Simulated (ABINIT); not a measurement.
An input for ABINIT 10.8.3 (AlAs (F-43m)):

```
acell 3*1.0 Angstrom
rprim 
  0.000000000000 2.830400000000 2.830400000000
  2.830400000000 0.000000000000 2.830400000000
  2.830400000000 2.830400000000 -0.000000000000
ntypat 2
znucl 13 33
natom 2
typat 1 2
xred 
  0.000000000000 0.000000000000 0.000000000000
  0.250000000000 0.250000000000 0.250000000000
pp_dirpath "pseudos"
pseudos "Al.upf, As.upf"
ecut 38
ngkpt 4 4 4
nshiftk 1
shiftk 0 0 0
kptopt 1
chksymbreak 0
istwfk *1
occopt 1
irdwfk 1
optdriver 3
nband 82
ecuteps 5
inclvkb 2
awtr 1
symchi 1
indata_prefix "in"
outdata_prefix "out"
tmpdata_prefix "tmp"
```

```sh
OMP_NUM_THREADS=1 mpirun -n 4 abinit run.abi > log
```

Question: Estimate wall time and host memory on 4 MPI ranks of Arm Neoverse V1, shared host.

It took 17 s; on shared hardware allow 8.7 s to 35 s. Peak host memory was 0.73 GiB.

[Paths, hosts, dates, memory and timing lines, banners, echoed tables and standing remarks are left out of the program output.]

[Logs are printed without paths, hosts, clocks, repeated set-up lines and the standing remarks that a program may print on its own settings, such as how far it seeks lower states.]

[Runs of the session that timed out or met a known fault of the program may be left out.]

[Hosts, paths, dates, database ids (printed as entryN), source tags and the programs' standing remarks are cut or masked in the printed files.]

[G0W0 gaps are taken among the corrected bands and points alone; a level outside them can change the order at an edge.]

[Where the unnamed code stands beside ABINIT at settings called matched, ABINIT's density can come from a denser mesh and the files from another edition; pairs whose starting gaps differed by over 0.03 eV were left out, so agreement reads better than it is.]
